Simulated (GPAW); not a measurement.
# Cost against accuracy in the optics of TaV2AuN (model structure)

Settings are changed, step by step, from a base run on TaV2AuN (model structure). The structure is a model built here, which may or may not match a known phase. It was built so: 1 of the 3 V atoms of the cell replaced by Ta in the Pm-3m structure of V3AuN. The cell given below was relaxed beforehand with the unnamed code.

Calculated with GPAW 26.7.0; DFT, RPBE, plane-wave PAW (GPAW data sets), scalar-relativistic, RPA, optical limit.

## (1) The structure

It takes space group P4/mmm (No. 123, tetragonal). Conventional cell: a = 4.917 Å, b = 4.917 Å, c = 4.987 Å, α = 90.00°, β = 90.00°, γ = 90.00°. Au has 4 V at 2.46 Å and 2 Ta at 2.49 Å nearest. Ta has 2 Au at 2.49 Å nearest. Nearest to V lie 2 Au at 2.46 Å. Nearest to N lie 4 Ta at 3.48 Å and 8 V at 3.50 Å. 1 of the 3 V atoms of the cell replaced by Ta in the Pm-3m structure of V3AuN. Farther neighbours and most contacts between anions are not listed.

## (2) Ground state

First the ground state: is it a metal or has it a gap?

This step: DFT, RPBE, plane-wave PAW (GPAW data sets), scalar-relativistic, ground state (GPAW 26.7.0).

gs.py

```python
from ase import Atoms
from ase.dft.bandgap import bandgap
from gpaw import GPAW, PW, FermiDirac

atoms = Atoms(['Au', 'Ta', 'V', 'V', 'N'],
              cell=[[4.91720180, 0.00000000, 0.00000000],
                    [0.00000000, 4.91720180, 0.00000000],
                    [0.00000000, 0.00000000, 4.98736493]],
              scaled_positions=[[0.50000000, 0.50000000, 0.50000000],
                                [0.50000000, 0.50000000, 0.00000000],
                                [0.50000000, 1.00000000, 0.50000000],
                                [1.00000000, 0.50000000, 0.50000000],
                                [0.00000000, 0.00000000, 0.00000000]],
              pbc=[True, True, True])
atoms.set_initial_magnetic_moments([0.0, 0.0, 2.0, 2.0, 0.0])
atoms.calc = GPAW(mode=PW(500), xc='RPBE', kpts={'size': (5, 5, 5), 'gamma': True},
                  occupations=FermiDirac(0.05), maxiter=150, txt='gs.txt')
print('energy (eV)', atoms.get_potential_energy())
print('Fermi level (eV)', atoms.calc.get_fermi_level())
print('valence electrons', atoms.calc.get_number_of_electrons())
print('gap (eV)', bandgap(atoms.calc, output=None)[0])
print('direct gap (eV)', bandgap(atoms.calc, direct=True, output=None)[0])
print('moments', atoms.get_magnetic_moments().round(3).tolist())
atoms.calc.write('gs.gpw')
```

Started as:

```console
$ OMP_NUM_THREADS=1 python gs.py
```

Numbers of over 12 decimals in the logs are rounded to 6 here.

Output:

```text
__  _  _
 | _ |_)|_||  |
 |__||  | ||/\| - 26.7.0

Versions:
  Python: 3.12.14
  ASE:    3.29.0
  Numpy:  2.5.5
  Scipy:  1.18.1
  Libxc:  7.0.0

Input parameters:
  mode=PW(ecut=500.0),
  kpts=MonkhorstPack(size=(5, 5, 5), gamma=True),
  maxiter=150,
  occupations=Occupations(name='fermi-dirac', width=0.05, fixmagmom=False),
  xc=XC(name='RPBE')

Diagonalizing LCAO Hamiltonian
Converting LCAO to pw mode
[...]
|         33 |         6.407 |     0.000 |         6.981 |     0.000 |
|        ... |               |           |               |           |
|         39 |         6.873 |     0.000 |         7.900 |     0.000 |

No gap
No difference between direct/indirect transitions

--- standard output ---
energy (eV) -23.806804
Fermi level (eV) 4.658854
valence electrons 55.0
gap (eV) 0.0
direct gap (eV) 0.0
moments [0.036, -0.772, 2.357, 2.357, -0.492]
[key lines of the parts left out:]
Converged in 23 steps
Free energy:     -23.838616
dipole moment: (-23.952574, -23.952574, -30.397881)  # |e|*Ang
```

It took 3.3 min on 1 thread of Arm Neoverse V1, shared host; peak memory 0.28 GiB.

Numbers from this step:

```
energy       : -23.81 eV
Fermi energy : 4.659 eV
electrons    : 55
site moments : 0.036, -0.772, 2.357, 2.357, -0.492 μB
```

There are states at the Fermi level within the smearing, so the occupations stay smeared and the carriers get a Drude term.

## (3) Bands for the response

At the fixed density, many empty bands are solved on the mesh of the response, since the spectrum sums over them.

This step: DFT, RPBE, plane-wave PAW (GPAW data sets), scalar-relativistic, bands at fixed density (GPAW 26.7.0).

nscf.py

```python
from ase.dft.bandgap import bandgap
from gpaw import GPAW, FermiDirac

calc = GPAW('gs.gpw').fixed_density(kpts={'size': (8, 8, 8), 'gamma': True}, nbands=58, convergence={'bands': 52},
                                    occupations=FermiDirac(0.05), txt='nscf.txt')
print('gap (eV)', bandgap(calc, output=None)[0])
print('direct gap (eV)', bandgap(calc, direct=True, output=None)[0])
calc.write('full.gpw', mode='all')
```

Started as:

```console
$ OMP_NUM_THREADS=1 python nscf.py
```

Output:

```text
Diagonalizing LCAO Hamiltonian
Converting LCAO to pw mode
convergence criteria:
- Maximum integral of absolute [eigenst]ate change: 4e-08 eV^2 / valence electron
maximum number of iterations: 150

SCF iterations
|iter     |      energy | eigst |  dens |  magmom |
|iter:   1||             | +1.89 |       |  +3.5644|
|iter:   2||             | +0.90 |       |  +3.5644|
|iter:   3||             | +0.17 |       |  +3.5644|
[...]
|iter:  12||             | -6.59 |       |  +3.5644|
|iter:  13||             | -7.22 |       |  +3.5644|
|iter:  14||             | -7.73c|       |  +3.5644|
SCF steps: 14
  __  _  _
 | _ |_)|_||  |
 |__||  | ||/\| - 26.7.0

Versions:
  Python: 3.12.14
  ASE:    3.29.0
  Numpy:  2.5.5
  Scipy:  1.18.1
  Libxc:  7.0.0

Input parameters:
  mode=PW(ecut=500.0),
  convergence={'bands': 52},
  gpts=array([27, 27, 27]),
  kpts=MonkhorstPack(size=(8, 8, 8), gamma=True),
  maxiter=150,
  nbands=58,
  occupations=Occupations(name='fermi-dirac', width=0.05, fixmagmom=False),
  parallel={},
  xc=XC(name='RPBE')

--- standard output ---
gap (eV) 0.0
direct gap (eV) 0.0
```

Run time: 11 min. Hardware: 1 thread; peak memory 0.73 GiB.

## (4) Dielectric function, RPA

Transitions between filled and empty bands, summed over the zone, give the optical response, so mesh, band count and broadening shape it.

The induced potential is part of this response.

This step: DFT, RPBE, plane-wave PAW (GPAW data sets), scalar-relativistic, RPA, optical limit (GPAW 26.7.0).

df.py

```python
from gpaw.response.df import DielectricFunction

df = DielectricFunction('full.gpw', frequencies={'type': 'nonlinear', 'domega0': 0.03, 'omega2': 8},
                        ecut=30,
                        eta=0.2,
                        nbands=52,
                        rate=0.1,
                        txt='df.txt')
for direction in ['x', 'z']:
    df.get_dielectric_function(xc='RPA', direction=direction, filename=f'df_{direction}.csv')
```

Started as:

```console
$ OMP_NUM_THREADS=1 python df.py
```

Output:

```text
Using integrator: PointIntegrator
NonLinearFrequencyDescriptor(from 0.000 to 84.484 eV, 525 points)
Nonperiodic BCs:  [False False False]
Using integrator: PointIntegrator
NonLinearFrequencyDescriptor(from 0.000 to 84.484 eV, 525 points)
Nonperiodic BCs:  [False False False]
Using integrator: PointIntegrator

Calculating chi0 body with:
    Ground state adapter containing:
    Number of spins: 2
    Number of kpoints: 512
    Number of irreducible kpoints: 75
    Number of completely occupied states: 22
    Number of partially occupied states: 35

[...]
Integral kind: spectral function wings

Calculating drude chi0 with:
    Number of frequency points:525
    Plasma frequency decay rate: 0.1 eV

    Ground state adapter containing:
    Number of spins: 2
    Number of kpoints: 512
    Number of irreducible kpoints: 75
    Number of completely occupied states: 22
    Number of partially occupied states: 35

Symmetries of q_c:
    Direct symmetries (Uq -> q): 16
    Indirect symmetries (TUq -> q): 0
In total 16 allowed symmetries.

75 groups of equivalent kpoints. 85.3515625% reduction.

Integral kind: intraband
Plasma frequency:
[[2.46+0.j 0.  +0.j 0.  +0.j]
 [0.  +0.j 2.46+0.j 0.  +0.j]
 [0.  +0.j 0.  +0.j 3.26+0.j]]
```

The job ended after 2.6 min (1 thread; peak memory 0.45 GiB).

Sum at mesh points, not converged in k. Table of Im ε by photon energy; read off at these points:

```csv
photon energy (eV),E ∥ x,E ∥ z
0.50,44.5,55.9
1.00,30.0,28.5
1.50,18.7,25.0
2.00,14.5,18.4
2.50,13.2,14.3
3.00,9.01,10.8
3.50,5.58,9.00
4.00,3.79,6.47
4.50,2.76,4.56
5.00,2.13,3.05
5.50,2.08,2.67
6.00,2.03,2.17
6.50,2.15,2.35
7.00,2.39,2.59
7.27,2.48,2.62
7.50,2.44,2.49
8.00,2.39,1.94
8.50,2.05,1.82
9.00,1.71,1.57
9.50,1.39,1.37
10.00,1.31,1.26
10.50,1.19,0.975
11.00,1.14,0.921
11.50,0.994,0.862
12.00,0.792,0.725
12.50,0.710,0.765
13.00,0.691,0.837
13.50,0.712,0.755
```

The Im ε (E ∥ x) has a distinct peak at 7.27 eV. 

## (5) Fewer bands

Transitions reach only as high as the empty bands summed, and the bands left out also lower the static response.

df.py, as its differences from that of step 4:

```diff
@@ -5,6 +5,6 @@
                         eta=0.2,
-                        nbands=52,
+                        nbands=36,
                         rate=0.1,
                         txt='df.txt')
-for direction in ['x', 'z']:
+for direction in ['x']:
     df.get_dielectric_function(xc='RPA', direction=direction, filename=f'df_{direction}.csv')
```

Started as:

```console
$ OMP_NUM_THREADS=1 python df.py
```

Output:

```text
Using integrator: PointIntegrator
NonLinearFrequencyDescriptor(from 0.000 to 72.254 eV, 509 points)
Nonperiodic BCs:  [False False False]
Using integrator: PointIntegrator
NonLinearFrequencyDescriptor(from 0.000 to 72.254 eV, 509 points)
Nonperiodic BCs:  [False False False]
Using integrator: PointIntegrator

Calculating chi0 body with:
    Ground state adapter containing:
    Number of spins: 2
    Number of kpoints: 512
    Number of irreducible kpoints: 75
    Number of completely occupied states: 22
    Number of partially occupied states: 35

[...]
Integral kind: spectral function wings

Calculating drude chi0 with:
    Number of frequency points:509
    Plasma frequency decay rate: 0.1 eV

    Ground state adapter containing:
    Number of spins: 2
    Number of kpoints: 512
    Number of irreducible kpoints: 75
    Number of completely occupied states: 22
    Number of partially occupied states: 35

Symmetries of q_c:
    Direct symmetries (Uq -> q): 16
    Indirect symmetries (TUq -> q): 0
In total 16 allowed symmetries.

75 groups of equivalent kpoints. 85.3515625% reduction.

Integral kind: intraband
Plasma frequency:
[[2.46+0.j 0.  +0.j 0.  +0.j]
 [0.  +0.j 2.46+0.j 0.  +0.j]
 [0.  +0.j 0.  +0.j 3.26+0.j]]
```

Elapsed: 91 s, on 1 thread; peak memory 0.45 GiB.

The runs together. Table of Im ε by photon energy; read off at these points:

```
photon energy (eV)  base run  fewer bands
              0.50      44.5         44.5
              1.00      30.0         29.8
              1.50      18.7         17.9
              2.00      14.5         12.7
              2.50      13.2         10.4
              3.00      9.01         6.41
              3.50      5.58         3.62
              4.00      3.79         1.99
              4.50      2.76         1.17
              5.00      2.13            -
              5.50      2.08            -
              6.00      2.03            -
              6.50      2.15            -
              7.00      2.39            -
              7.27      2.48            -
              7.50      2.44            -
              8.00      2.39            -
              8.50      2.05            -
              9.00      1.71            -
              9.50      1.39            -
             10.00      1.31            -
             10.50      1.19            -
             11.00      1.14            -
             11.50     0.994            -
             12.00     0.792            -
             12.50     0.710            -
             13.00     0.691            -
             13.50     0.712            -
```

The Im ε (base run) has a distinct peak at 7.27 eV. 

## (6) Carrier damping, 0.4 eV

The Drude term's damping is changed.

df.py, as its differences from that of step 5:

```diff
@@ -5,4 +5,4 @@
                         eta=0.2,
-                        nbands=36,
-                        rate=0.1,
+                        nbands=52,
+                        rate=0.4,
                         txt='df.txt')
```

Started as:

```console
$ OMP_NUM_THREADS=1 python df.py
```

Output:

```text
Using integrator: PointIntegrator
NonLinearFrequencyDescriptor(from 0.000 to 84.484 eV, 525 points)
Nonperiodic BCs:  [False False False]
Using integrator: PointIntegrator
NonLinearFrequencyDescriptor(from 0.000 to 84.484 eV, 525 points)
Nonperiodic BCs:  [False False False]
Using integrator: PointIntegrator

Calculating chi0 body with:
    Ground state adapter containing:
    Number of spins: 2
    Number of kpoints: 512
    Number of irreducible kpoints: 75
    Number of completely occupied states: 22
    Number of partially occupied states: 35

[...]
Integral kind: spectral function wings

Calculating drude chi0 with:
    Number of frequency points:525
    Plasma frequency decay rate: 0.4 eV

    Ground state adapter containing:
    Number of spins: 2
    Number of kpoints: 512
    Number of irreducible kpoints: 75
    Number of completely occupied states: 22
    Number of partially occupied states: 35

Symmetries of q_c:
    Direct symmetries (Uq -> q): 16
    Indirect symmetries (TUq -> q): 0
In total 16 allowed symmetries.

75 groups of equivalent kpoints. 85.3515625% reduction.

Integral kind: intraband
Plasma frequency:
[[2.46+0.j 0.  +0.j 0.  +0.j]
 [0.  +0.j 2.46+0.j 0.  +0.j]
 [0.  +0.j 0.  +0.j 3.26+0.j]]
```

It took 2.6 min on 1 thread; peak memory 0.45 GiB.

The runs together. The Im ε by photon energy; read off at these points:

```csv
photon energy (eV),base run,"carrier damping, 0.4 eV"
0.50,44.5,-
1.00,30.0,-
1.50,18.7,19.6
2.00,14.5,14.9
2.50,13.2,13.4
3.00,9.01,9.14
3.50,5.58,5.66
4.00,3.79,3.84
4.50,2.76,2.80
5.00,2.13,2.16
5.50,2.08,2.10
6.00,2.03,2.04
6.50,2.15,2.17
7.00,2.39,2.40
7.27,2.48,2.49
7.50,2.44,2.44
8.00,2.39,2.40
8.50,2.05,2.06
9.00,1.71,1.71
9.50,1.39,1.40
10.00,1.31,1.31
10.50,1.19,1.19
11.00,1.14,1.14
11.50,0.994,0.997
12.00,0.792,0.794
12.50,0.710,0.712
13.00,0.691,0.693
13.50,0.712,0.713
```

The Im ε (base run) has a distinct peak at 7.27 eV. 

(Continued in part 2 of 2.)

[Machine, clock and banner lines and Python warnings are left out of the logs.]

[Logs are printed without paths, hosts, clocks, repeated set-up lines and the standing remarks that a program may print on its own settings, such as how far it seeks lower states.]

[Hosts, paths, dates, database ids (printed as entryN), source tags and the programs' standing remarks are cut or masked in the printed files.]
